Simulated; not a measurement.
# The antisite S_Cd in CdS (F-43m) at charge +2

How does the lattice of CdS (F-43m) respond to S_Cd at charge +2, and which states lie at the filling edge? The model is a cell of 54 host atoms with 1 Cd taken out and 1 S put in.

Calculated with an electronic-structure code; plane-wave PAW DFT, r2SCAN; relaxation and single points of a defect supercell at fixed charge in a uniform background.

### Step 1. Set-up

The cell holds 54 atoms: 26 Cd and 28 S. Its edges and angles: a = 12.471 Å, b = 12.471 Å, c = 12.471 Å, α = 60.0°, β = 60.0°, γ = 60.0°. It derives from CdS (space group F-43m). Nearest the centre at fractional (0.667, 0.333, 0.667): S47 at 0.00 Å, S40 at 2.55 Å, S22 at 2.55 Å, S28 at 2.55 Å, S24 at 2.55 Å, Cd45 at 4.16 Å, Cd37 at 4.16 Å, Cd51 at 4.16 Å. The cell carries charge +2.

The host's dielectric constants go in as inputs: 6.49 for the electrons alone, 10.34 with the ions, computed on the host (DFPT, PBEsol, on the r2SCAN cell), and a cell off the functional's own equilibrium shifts the ionic part.

The cell's shortest repeat is 12.5 Å.

Spin is on, and the cell's moment is fixed at 2 μB.

### Step 2. Relaxing the atoms, r2SCAN

Each atom starts 0.05 Å or so off its site in a random direction: a symmetric start keeps its symmetry, and would miss off-centre moves and Jahn–Teller distortions. Forces are taken at one point at (¼, ¼, ¼). The cell holds 2 electrons fewer than the neutral one, with a uniform background that keeps it neutral on the whole. The moment is locked at 2 μB to get this spin state; other moments, where tried, are runs of their own.

Contents of qp2_M2.relax/input.yaml:

```yaml
crystal:
  lattice:
    - [0.0, 8.81802939, 8.81802939]
    - [8.81802939, 0.0, 8.81802939]
    - [8.81802939, 8.81802939, 0.0]
  atoms:
    - { symbol: Cd, position: [0.0, 0.0, 0.0] }
    - { symbol: S, position: [0.25, 0.25, 0.25] }
    - { symbol: Cd, position: [0.0, 0.0, 0.33333333] }
    - { symbol: S, position: [0.25, 0.25, 0.58333333] }
    - { symbol: Cd, position: [0.0, 0.0, 0.66666667] }
    - { symbol: S, position: [0.25, 0.25, 0.91666667] }
    - { symbol: Cd, position: [0.0, 0.33333333, 0.0] }
    - { symbol: S, position: [0.25, 0.58333333, 0.25] }
    - { symbol: Cd, position: [0.0, 0.33333333, 0.33333333] }
    - { symbol: S, position: [0.25, 0.58333333, 0.58333333] }
    - { symbol: Cd, position: [0.0, 0.33333333, 0.66666667] }
    - { symbol: S, position: [0.25, 0.58333333, 0.91666667] }
    - { symbol: Cd, position: [0.0, 0.66666667, 0.0] }
    - { symbol: S, position: [0.25, 0.91666667, 0.25] }
    - { symbol: Cd, position: [0.0, 0.66666667, 0.33333333] }
    - { symbol: S, position: [0.25, 0.91666667, 0.58333333] }
    - { symbol: Cd, position: [0.0, 0.66666667, 0.66666667] }
    - { symbol: S, position: [0.25, 0.91666667, 0.91666667] }
    - { symbol: Cd, position: [0.33333333, 0.0, 0.0] }
    - { symbol: S, position: [0.58333333, 0.25, 0.25] }
    - { symbol: Cd, position: [0.33333333, 0.0, 0.33333333] }
    - { symbol: S, position: [0.58333333, 0.25, 0.58333333] }
    - { symbol: Cd, position: [0.33333333, 0.0, 0.66666667] }
    - { symbol: S, position: [0.58333333, 0.25, 0.91666667] }
    - { symbol: Cd, position: [0.33333333, 0.33333333, 0.0] }
    - { symbol: S, position: [0.58333333, 0.58333333, 0.25] }
    - { symbol: Cd, position: [0.33333333, 0.33333333, 0.33333333] }
    - { symbol: S, position: [0.58333333, 0.58333333, 0.58333333] }
    - { symbol: Cd, position: [0.33333333, 0.33333333, 0.66666667] }
    - { symbol: S, position: [0.58333333, 0.58333333, 0.91666667] }
    - { symbol: Cd, position: [0.33333333, 0.66666667, 0.0] }
    - { symbol: S, position: [0.58333333, 0.91666667, 0.25] }
    - { symbol: Cd, position: [0.33333333, 0.66666667, 0.33333333] }
    - { symbol: S, position: [0.58333333, 0.91666667, 0.58333333] }
    - { symbol: Cd, position: [0.33333333, 0.66666667, 0.66666667] }
    - { symbol: S, position: [0.58333333, 0.91666667, 0.91666667] }
    - { symbol: Cd, position: [0.66666667, 0.0, 0.0] }
    - { symbol: S, position: [0.91666667, 0.25, 0.25] }
    - { symbol: Cd, position: [0.66666667, 0.0, 0.33333333] }
    - { symbol: S, position: [0.91666667, 0.25, 0.58333333] }
    - { symbol: Cd, position: [0.66666667, 0.0, 0.66666667] }
    - { symbol: S, position: [0.91666667, 0.25, 0.91666667] }
    - { symbol: Cd, position: [0.66666667, 0.33333333, 0.0] }
    - { symbol: S, position: [0.91666667, 0.58333333, 0.25] }
    - { symbol: Cd, position: [0.66666667, 0.33333333, 0.33333333] }
    - { symbol: S, position: [0.91666667, 0.58333333, 0.58333333] }
    - { symbol: S, position: [0.66666667, 0.33333333, 0.66666667] }
    - { symbol: S, position: [0.91666667, 0.58333333, 0.91666667] }
    - { symbol: Cd, position: [0.66666667, 0.66666667, 0.0] }
    - { symbol: S, position: [0.91666667, 0.91666667, 0.25] }
    - { symbol: Cd, position: [0.66666667, 0.66666667, 0.33333333] }
    - { symbol: S, position: [0.91666667, 0.91666667, 0.58333333] }
    - { symbol: Cd, position: [0.66666667, 0.66666667, 0.66666667] }
    - { symbol: S, position: [0.91666667, 0.91666667, 0.91666667] }
  host:
    repeats: [3, 3, 3]
    atoms:
      - { symbol: Cd, position: [0.0, 0.0, 0.0] }
      - { symbol: S, position: [0.75, 0.75, 0.75] }
total_charge: 2
basis:
  ecutwfc: 500
  xc_grid: 2
hamiltonian:
  xc: r2scan
  pseudopotentials: { kind: paw, paw: { folder: soft_1 } }
kpoints:
  mp_grid: { grid: [1, 1, 1], shift: [0.25, 0.25, 0.25] }
magnetization:
  spin_polarized: true
  initial_magnetization: 2
  spin_locking: { lock_magnetization: hard }
scf:
  occupations: { method: fixed }
  max_iter: 100
output:
  forces: true
  charged_corrections:
    epsilon: 6.49
    static_epsilon: 10.34
    defect_position: [0.666667, 0.333333, 0.666667]
relax:
  f_tol: 0.02
  max_steps: 80
  random_displacement: { amplitude: 0.05, seed: 2310 }
checkpoint:
  write: "../qp2_M2.relax.run"
  compress: false
  write_wavefunctions: true
  write_every: 100000
```

Run with:

```
dft run input.yaml --threads 5 --pin off --max-ram 37683MiB --backend cuda --events-out ev --progress --plain --runs-dir out
```

Numbers of over 12 decimals in the logs are rounded to 6 here.

What it wrote:

```text
[... repeated set-up lines and file paths are left out, and long positions are rounded to six places ...]
Warning: This run holds its total moment fixed (magnetization.spin_locking.lock_magnetization: hard) and mixes its density by anderson or broyden (scf.mixing.algorithm, typed or taken by auto). [...]
Engine: dft, x86_64-unknown-linux-gnu
Pseudopotentials: kind: paw
Pseudopotential: Cd, paw, valence charge 20, recommended cutoff 500 eV (meta_gga), soft_1/Cd.paw
Pseudopotential: S, paw, valence charge 6, recommended cutoff 500 eV (meta_gga), soft_1/S.paw
Functional definition: r2SCAN
  parameter k0 = 0.174
  parameter k1 = 0.065
  parameter a1 = 4.9479
  exchange = r2scan_x(k0 = k0, k1 = k1, a1 = a1)
  correlation = r2scan_c
device memory: the entry about to start is reckoned to put 9.9 GiB on a device that reports 63.4 GiB free
GPU FFT provider: cuFFT
GPU libraries: cuBLAS 13.8.2, cuFFT 12.4.0, cuSOLVER 12.3.4
Crystal: 54 atoms, lattice volume = 1371.338 Å³
Basis set: ecut = 500 eV, 34717 PW (Γ), exchange–correlation on 192×192×192 points (8 copies of the dense FFT grid, shifted against one another)
Bands: 413, of which v1, the nominal top of the filled ones, is band 343 counted from 1 (342 counted from 0)
Symmetry: 1 space group operations
k-points: 1
Non-local potential: Cd, projectors of the file, l = 0: 3, l = 1: 2, l = 2: 2, l = 3: 1
Non-local potential: S, projectors of the file, l = 0: 2, l = 1: 2, l = 2: 1
PAW form: soft (Blöchl's): semilocal exchange-correlation on the pseudo side does not see the compensation charge
PAW frozen core: Cd, regenerated for the run's functional (the file was generated under x = pbe(κ = 0.804, μ = 0.219515), c = pbe(β = 0.066725))
PAW frozen core: S, regenerated for the run's functional (the file was generated under x = pbe(κ = 0.804, μ = 0.219515), c = pbe(β = 0.066725))
PAW one-centre angular grid: Cd, 590 points (default); XC on 160 Gauss nodes
PAW one-centre angular grid: S, 302 points (default); XC on 160 Gauss nodes
Initial density: superposition of atomic densities (chi_scale 0.1, normalization cell, long waves kept (reshape's long-wave potential 0.31 eV rms))
Starting moments: Σ|m| = 2 μB on 54 of 54 sites
Initial wavefunctions: pseudopotential atomic-orbital guess
GPU buffer pool allocated for 884736 grid points (all kernels)
GPU transforms: local potential: pruned to the plane-wave sphere, on 90×90×90; band sums: pruned to the plane-wave sphere, on 96×96×96
Functional: x = r2scan, c = r2scan; τ floored in thin density (d = 2e-4 eV/Å³)
SCF iter   1: F=—  HF=-240396.652664 eV  |F-HF|=—  |Δ(HF+E_count)|=         —  Δρ=2.47e-2 (↑2.16e-2 ↓2.47e-2)  dr2=6.69e1  dr2_τ=1.83e-1  dr2_m=6.61e-2  M=2.000 μB ∫|m|=2.000 μB  β_m=1.20  ethr=3.10e-3  ⟨swp⟩=5.0  Hψ=2394  notcnv=0  defer=128
preconditioner: auto → Resta (q_TF=auto, 2.431 Å⁻¹)  ε∞=4.1  [insulator: Δε(μ)=0.887 eV  Ē_g=12.418 eV  n_scr=330 (ndim 8)  ℏωp=21.9 eV  f_vac=0.076  ε∞_Penn≈4.1]
spin=Collinear: Resta preconditioning applied to the charge; magnetization (m = ρ↑ − ρ↓) channel mixes plain (no charge-response kernel on spin).
SCF iter   2: F=—  HF=-240387.302858 eV  |F-HF|=—  |Δ(HF+E_count)|=    9.35e0  Δρ=1.34e-2 (↑1.34e-2 ↓1.33e-2)  dr2=1.34e1  dr2_τ=1.58e-1  dr2_m=1.02e-1  M=2.000 μB ∫|m|=2.137 μB  β_m=1.20  ethr=3.10e-3  ⟨swp⟩=3.0  Hψ=1411  notcnv=0  defer=133  κ⁻¹=1.0e0(r=1)
SCF iter   3: F=—  HF=-240386.200998 eV  |F-HF|=—  |Δ(HF+E_count)|=    1.10e0  Δρ=7.50e-3 (↑7.08e-3 ↓7.50e-3)  dr2=2.15e0  dr2_τ=3.58e-2  dr2_m=9.21e-2  M=2.000 μB ∫|m|=2.376 μB  β_m=1.20  ethr=1.96e-3  ⟨swp⟩=3.0  Hψ=1294  notcnv=0  defer=136  κ⁻¹=7.4e-2(r=2)
SCF iter   4: F=—  HF=-240386.539743 eV  |F-HF|=—  |Δ(HF+E_count)|=   3.39e-1  Δρ=4.58e-3 (↑4.58e-3 ↓4.55e-3)  dr2=9.85e-1  dr2_τ=9.10e-3  dr2_m=5.91e-3  M=2.000 μB ∫|m|=2.393 μB  β_m=1.20  ethr=3.13e-4  ⟨swp⟩=3.0  Hψ=1404  notcnv=0  defer=136  κ⁻¹=1.1e-2(r=3)
SCF iter   5: F=—  HF=-240386.665720 eV  |F-HF|=—  |Δ(HF+E_count)|=   1.26e-1  Δρ=1.91e-3 (↑1.91e-3 ↓1.82e-3)  dr2=1.84e-1  dr2_τ=1.36e-3  dr2_m=3.25e-3  M=2.000 μB ∫|m|=2.508 μB  β_m=1.20  ethr=1.44e-4  ⟨swp⟩=3.0  Hψ=1180  notcnv=0  defer=136  κ⁻¹=2.9e-3(r=4)
SCF iter   6: F=—  HF=-240386.707311 eV  |F-HF|=—  |Δ(HF+E_count)|=   4.16e-2  Δρ=8.50e-4 (↑8.50e-4 ↓8.38e-4)  dr2=3.64e-2  dr2_τ=3.94e-4  dr2_m=9.54e-4  M=2.000 μB ∫|m|=2.471 μB  β_m=1.20  ethr=2.68e-5  ⟨swp⟩=3.0  Hψ=1179  notcnv=0  defer=136  κ⁻¹=5.7e-4(r=5)
SCF iter   7: F=—  HF=-240386.722313 eV  |F-HF|=—  |Δ(HF+E_count)|=   1.50e-2  Δρ=6.38e-4 (↑4.99e-4 ↓6.38e-4)  dr2=1.33e-2  dr2_τ=1.53e-4  dr2_m=4.93e-4  M=2.000 μB ∫|m|=2.426 μB  β_m=1.20  ethr=5.30e-6  ⟨swp⟩=3.0  Hψ=1180  notcnv=0  defer=136  κ⁻¹=1.5e-4(r=6)
SCF iter   8: F=—  HF=-240386.717659 eV  |F-HF|=—  |Δ(HF+E_count)|=   4.65e-3  Δρ=6.18e-4 (↑3.59e-4 ↓6.18e-4)  dr2=1.03e-2  dr2_τ=5.46e-5  dr2_m=3.89e-4  M=2.000 μB ∫|m|=2.425 μB  β_m=1.20  ethr=1.95e-6  ⟨swp⟩=2.0  Hψ=1288  notcnv=0  defer=136  κ⁻¹=3.7e-5(r=7)
SCF iter   9: F=—  HF=-240386.726981 eV  |F-HF|=—  |Δ(HF+E_count)|=   9.32e-3  Δρ=6.22e-4 (↑3.32e-4 ↓6.22e-4)  dr2=1.03e-2  dr2_τ=3.40e-5  dr2_m=3.73e-4  M=2.000 μB ∫|m|=2.426 μB  β_m=1.20  ethr=1.50e-6  ⟨swp⟩=2.0  Hψ=968  notcnv=0  defer=134  κ⁻¹=6.7e-6(r=8)
SCF iter  10: F=—  HF=-240386.734431 eV  |F-HF|=—  |Δ(HF+E_count)|=   7.45e-3  Δρ=6.14e-4 (↑3.28e-4 ↓6.14e-4)  dr2=1.03e-2  dr2_τ=2.99e-5  dr2_m=3.40e-4  M=2.000 μB ∫|m|=2.421 μB  β_m=1.20  ethr=1.50e-6  ⟨swp⟩=1.5  Hψ=696  notcnv=0  defer=131  κ⁻¹=2.6e-6(r=8)
SCF iter  11: F=—  HF=-240386.713515 eV  |F-HF|=—  |Δ(HF+E_count)|=   2.09e-2  Δρ=4.87e-4 (↑3.02e-4 ↓4.87e-4)  dr2=7.24e-3  dr2_τ=2.52e-5  dr2_m=1.53e-4  M=2.000 μB ∫|m|=2.415 μB  β_m=1.20  ethr=1.49e-6  ⟨swp⟩=2.5  Hψ=1164  notcnv=0  defer=134  κ⁻¹=2.2e-5(r=8)
SCF iter  12: F=—  HF=-240386.717245 eV  |F-HF|=—  |Δ(HF+E_count)|=   3.73e-3  Δρ=2.80e-4 (↑1.88e-4 ↓2.80e-4)  dr2=1.43e-3  dr2_τ=1.42e-5  dr2_m=4.01e-4  M=2.000 μB ∫|m|=2.451 μB  β_m=1.20  ethr=1.06e-6  ⟨swp⟩=2.5  Hψ=1478  notcnv=0  defer=136  κ⁻¹=2.6e-5(r=8)
SCF iter  13: F=—  HF=-240386.719158 eV  |F-HF|=—  |Δ(HF+E_count)|=   1.91e-3  Δρ=2.16e-4 (↑8.64e-5 ↓2.16e-4)  dr2=7.37e-4  dr2_τ=6.25e-6  dr2_m=1.56e-4  M=2.000 μB ∫|m|=2.415 μB  β_m=1.20  ethr=2.08e-7  ⟨swp⟩=3.0  Hψ=1445  notcnv=0  defer=135  κ⁻¹=1.7e-4(r=8)
SCF iter  14: F=—  HF=-240386.718840 eV  |F-HF|=—  |Δ(HF+E_count)|=   3.18e-4  Δρ=2.59e-4 (↑4.94e-5 ↓2.59e-4)  dr2=7.87e-4  dr2_τ=5.05e-6  dr2_m=2.30e-4  M=2.000 μB ∫|m|=2.435 μB  β_m=1.20  ethr=1.07e-7  ⟨swp⟩=2.5  Hψ=1408  notcnv=0  defer=136  κ⁻¹=1.0e-3(r=8)
[...]
SCF iter   9: F=—  HF=-240388.230778 eV  |F-HF|=—  |Δ(HF+E_count)|=   1.95e-6  Δρ=1.04e-5 (↑5.18e-6 ↓1.04e-5)  dr2=4.81e-6  dr2_τ=3.84e-8  dr2_m=2.79e-7  M=2.000 μB ∫|m|=2.228 μB  β_m=1.20  ethr=3.59e-9  ⟨swp⟩=2.5  Hψ=1173  notcnv=0  defer=132  κ⁻¹=1.6e-5(r=8)
SCF iter  10: F=—  HF=-240388.230778 eV  |F-HF|=—  |Δ(HF+E_count)|=   1.46e-7  Δρ=5.90e-6 (↑4.58e-6 ↓5.90e-6)  dr2=1.90e-6  dr2_τ=1.31e-8  dr2_m=4.61e-8  M=2.000 μB ∫|m|=2.228 μB  β_m=1.20  ethr=7.00e-10  ⟨swp⟩=2.0  Hψ=1145  notcnv=0  defer=132  κ⁻¹=1.6e-4(r=8)
SCF iter  11: F=—  HF=-240388.230778 eV  |F-HF|=—  |Δ(HF+E_count)|=   2.92e-7  Δρ=3.12e-6 (↑2.52e-6 ↓3.12e-6)  dr2=3.42e-7  dr2_τ=4.68e-9  dr2_m=1.98e-8  M=2.000 μB ∫|m|=2.228 μB  β_m=1.20  ethr=2.77e-10  ⟨swp⟩=2.5  Hψ=1173  notcnv=0  defer=132  κ⁻¹=5.1e-5(r=8)
SCF iter  12: F=—  HF=-240388.230778 eV  |F-HF|=—  |Δ(HF+E_count)|=   6.95e-8  Δρ=1.98e-6 (↑1.55e-6 ↓1.98e-6)  dr2=1.39e-7  dr2_τ=1.46e-9  dr2_m=5.92e-9  M=2.000 μB ∫|m|=2.228 μB  β_m=1.20  ethr=4.99e-11  ⟨swp⟩=2.0  Hψ=1172  notcnv=0  defer=132  κ⁻¹=3.9e-5(r=8)
SCF iter  13: F=—  HF=-240388.230779 eV  |F-HF|=—  |Δ(HF+E_count)|=   6.43e-8  Δρ=8.91e-7 (↑7.18e-7 ↓8.91e-7)  dr2=3.39e-8  dr2_τ=2.61e-10  dr2_m=1.20e-9  M=2.000 μB ∫|m|=2.228 μB  β_m=1.20  ethr=1.46e-11  ⟨swp⟩=4.0  Hψ=2433  notcnv=0  κ⁻¹=4.5e-5(r=8)
SCF iter  14: F=-240388.230778 eV  HF=-240388.230779 eV  |F-HF|=2.59e-8  |Δ(HF+E_count)|=   1.18e-8  Δρ=3.70e-7 (↑3.70e-7 ↓3.59e-7)  dr2=7.81e-9  dr2_τ=3.55e-11  dr2_m=3.07e-10  M=2.000 μB ∫|m|=2.228 μB  ethr=4.94e-12  ⟨swp⟩=4.0  Hψ=1999  notcnv=0
SCF 19 converged in 14 iterations: F = -240388.230778 eV  dr2 = 7.81e-9
relax step  19: F+E_penalty+E_count = -240388.23077849 eV  Δ(F+E_penalty+E_count) = -1.078e-3 eV  max|allowed force component| = 1.853e-2 eV/Å  Δτ_max = 0.0261 Å  (14 SCF iters, accepted)
NSCF: frozen V_eff on 1 k-points
the band table was solved once a step of the walk had ended and its energy, with any forces and stress, was formed, with the checks that follow a solve (4491 applications of the Hamiltonian). They found nothing against the state; [...]
iter 1 solved again at ethr=1.16e-12 eV; its pass at ethr=3.10e-3 eV (dr2=7.93e-9 eV) is discarded
SCF iter   1: F=—  HF=-240388.230778 eV  |F-HF|=—  |Δ(HF+E_count)|=         —  Δρ=3.70e-7 (↑3.70e-7 ↓3.59e-7)  dr2=7.79e-9  dr2_τ=3.56e-11  dr2_m=3.04e-10  M=2.000 μB ∫|m|=2.228 μB  β_m=1.20  ethr=1.16e-12  ⟨swp⟩=2.0  Hψ=2978  notcnv=0
SCF iter   2: F=-240388.230778 eV  HF=-240388.230778 eV  |F-HF|=1.54e-9  |Δ(HF+E_count)|=   2.05e-8  Δρ=2.61e-7 (↑2.56e-7 ↓2.61e-7)  dr2=4.83e-9  dr2_τ=1.60e-11  dr2_m=3.67e-11  M=2.000 μB ∫|m|=2.228 μB  ethr=1.14e-12  ⟨swp⟩=3.0  Hψ=1473  notcnv=0
SCF 20 converged in 2 iterations: F = -240388.230778 eV  dr2 = 4.83e-9
NSCF: frozen V_eff on 1 k-points
the band table was solved once a step of the walk had ended and its energy, with any forces and stress, was formed, with the checks that follow a solve (3311 applications of the Hamiltonian). They found nothing against the state; [...]
SCF converged after 2 iterations
Stability not checked: this state was not tested for a lower state beside it, because the mixer in use, unlike msr1, does not test its closes by its own steps (another_mixer; see scf.mixing.algorithm and scf.lower_state_search)
Magnetization: 2.0000 μB (344.0000 up, 342.0000 down)
Absolute magnetization: 2.2293 μB (∫|ρ↑−ρ↓|, with the PAW one-centre terms)
Spin contamination: 0.0120 ħ² per cell (⟨S²⟩ above its minimum at these occupations)
Per-site moments (μB) at R_I (Å): [(0.000527951, 1.042364), (0.00497251, 1.039805), (0.00074646, 1.040844), [... 51 left out ...]
Free energy (F): -240388.230778 eV
Harris-Foulkes:  -240388.230778 eV  (|F-HF|=1.54e-9)
Internal energy: -240388.230778 eV  (E = F + TS)
E sigma→0 (E₀):  -240388.230778 eV
Fermi energy:    6.181130 (↑ 6.181130, ↓ 6.173595) eV
--- Per-component energies (eV) ---
  E_band       = -14151.526948
  E_kinetic    = 14378.198899
  E_local      = -108376.172562  (includes V_loc(G=0)·N_el)
  E_nonlocal   = 4117.018927
  E_hartree    = 49331.972332
  E_xc         = -6190.278998
  E_vxc        = -8092.478390  (∫ρ·V_xc dr)
  E_paw        = -124443.743949  (= ΣΔE_a)
  E_vpaw       = -15345.687058  (= ΣTr[D̂ρ^β])
  E_aug_tail   = 0.000327  (compensation charges beyond the density's cutoff)
  E_vtau       = 503.648525  (kinetic-family band-sum trace: ∫τ·v_τ [+ j·A + Jᵃ·Aᵃ] dr)
  E_ewald      = -69187.468404
  E_core_change = -17.757351  (= ΣΔE_core)
  E_smearing   = -0.000000  (= −TS)
  E_closure    = -0.000000  (closes the sum)
  E_deformation_potential = 24.717523  (in the stress; not in F)
  Σ components = -240388.230778   (vs F -240388.230778, Δ=0.00e0)
--- Forces (eV/Å), atoms counted from 1 ---
  atom   1  Cd    -0.00598755    -0.00312766    -0.00573346
  atom   2  S      0.00454062     0.01060566    -0.00496182
  [... 19 atoms left out ...]
  atom  22  S      0.00750444    -0.00639278     0.00349689
  [... 1 atom left out ...]
  atom  24  S      0.00938555    -0.01754469     0.00760206
  atom  25  Cd    -0.00711228    -0.00427972     0.01083721
  [... 2 atoms left out ...]
  atom  28  S     -0.00385880    -0.00625831    -0.00331437
  [... 8 atoms left out ...]
  atom  37  Cd    -0.00675874     0.01205051     0.00015768
  [... 2 atoms left out ...]
  atom  40  S      0.00449674    -0.01182821     0.00967420
  atom  41  Cd    -0.01016601     0.00836687    -0.01252526
  [... 1 atom left out ...]
  atom  43  Cd    -0.00505263    -0.00402048     0.00847585
  [... 3 atoms left out ...]
  atom  47  S      0.00500914     0.01855672    -0.00132361
  [... 5 atoms left out ...]
  atom  53  Cd     0.00348628     0.00426784     0.00048597
  [... 1 atom left out ...]
  max |Σ_I F_I| component: 1.59e-3 eV/Å
--- Charged-cell corrections in eV (Makov–Payne, q = +2.000 e, ε = 10.340) ---
  F (periodic)     = -240388.230778  (uncorrected; the corrections below are reported, never added to it)
  E_corr1          = +0.724079  (monopole, q²α_M/2εL)
  F Makov-Payne    = -240387.506699  (F + E_corr1; no measured alignment; for a localised charge, not one spread in a band: unchecked)
  no potential alignment in this run, which stands beside a crystal: run the host's input off dft write-host-input, and read the two finished runs by dft place-levels (neither reads a slab, a wire or a sheet, whose cell leaves a vacuum)
--- Band table (eV) ---
  k-point 0 ↑: bands = ["-98.1860", "-98.1143", "-98.0048", "-98.0021", [... 405 left out ...] "13.7890", "13.8067", "13.8425", "13.9096"]
  k-point 0 ↓: bands = ["-98.1854", "-98.1132", "-97.9995", "-97.9966", [... 405 left out ...] "13.8116", "13.8166", "13.8591", "13.9393"]
--- Relaxed structure (19 steps of the walk, 16 accepted, 0 SCFs on fresh bases) ---
  F+E_penalty+E_count = -240388.23077849 eV   max|allowed force component| = 1.853e-2 eV/Å
  atoms:
    - { symbol: Cd, position: [0.003830, -0.005109, 0.005489] }
    - { symbol: S, position: [0.254094, 0.251101, 0.242986] }
    [... 19 atoms left out ...]
    - { symbol: S, position: [0.576135, 0.245345, 0.578568] }
    [... 1 atom left out ...]
    - { symbol: S, position: [0.609821, 0.244893, 0.898101] }
    - { symbol: Cd, position: [0.327758, 0.338892, -0.007421] }
    [... 2 atoms left out ...]
    - { symbol: S, position: [0.574812, 0.603850, 0.576914] }
    [... 8 atoms left out ...]
    - { symbol: Cd, position: [0.676207, -0.020533, 0.001290] }
    [... 2 atoms left out ...]
    - { symbol: S, position: [0.883517, 0.247893, 0.619138] }
    - { symbol: Cd, position: [0.663783, -0.002229, 0.665979] }
    [... 1 atom left out ...]
    - { symbol: Cd, position: [0.675007, 0.340101, 0.001388] }
    [... 3 atoms left out ...]
    - { symbol: S, position: [0.683094, 0.315629, 0.694438] }
    [... 5 atoms left out ...]
    - { symbol: Cd, position: [0.663918, 0.671922, 0.665877] }
    [... 1 atom left out ...]
```

It took 60 s on 1 × NVIDIA H100 80GB HBM3 with 5 threads of AMD EPYC 7R13 (Zen 3), shared host; peak memory 3.5 GiB; 1.7 min of CPU time.

Step by step:

```tsv
step	energy less that of the first step (eV)	largest force component (eV/Å)
1	0.0000	1.5418
2	-0.8965	0.8994
3	-1.2214	0.2308
4	-1.2689	0.0909
5	-1.2788	0.1215
6	-1.3004	0.1786
7	-1.2811	0.5726
8	-1.3269	0.1994
9	-1.3659	0.3594
10	-1.3177	1.1749
11	-1.4100	0.3676
12	-1.4555	0.1372
13	-1.4581	0.5566
14	-1.4082	0.4794
15	-1.4990	0.1925
16	-1.5045	0.1547
17	-1.5087	0.0564
18	-1.5091	0.0427
19	-1.5102	0.0185
```

Relaxation steps 7, 10, 14 were tried and not accepted.

The atoms that moved most (Å, from the sites as typed, ahead of the random displacement, the mean shift of all atoms taken out):

```tsv
atom	dx	dy	dz	length
S40	0.299	0.024	-0.303	0.426
S47	0.090	0.390	-0.003	0.401
S24	-0.207	0.070	0.197	0.294
Cd9	-0.165	-0.184	0.158	0.294
S28	0.126	-0.131	0.114	0.215
Cd37	-0.168	0.096	-0.089	0.213
Cd5	-0.041	0.053	-0.179	0.192
Cd43	0.073	0.086	0.141	0.181
```

The largest force component ends at 0.0185 eV/Å, within the tolerance of 0.02 eV/Å. The energy fell by 1.51 eV, counted from the randomly displaced start.

Neighbours of S47 at the end:

```tsv
atom	distance (Å)
S40	2.044
S24	2.076
S28	2.958
S22	3.000
Cd43	3.938
Cd11	3.951
Cd37	4.027
Cd5	4.029
```

Among the atoms that came to bonding distance: S24–S47 2.08 Å (from 2.55); S40–S47 2.04 Å (from 2.55).

[end of part 1 of 2]

[Logs are printed without paths, hosts, clocks, repeated set-up lines and the standing remarks that a program may print on its own settings, such as how far it seeks lower states.]

[Hosts, paths, dates, database ids (printed as entryN), source tags and the programs' standing remarks are cut or masked in the printed files.]

[A defect's name tells the site on which it was built; relaxed atoms can leave that site.]

[For some hosts the program warned that the k-mesh of the response run may be too coarse for force constants and the static dielectric constant; such warnings are not shown here.]
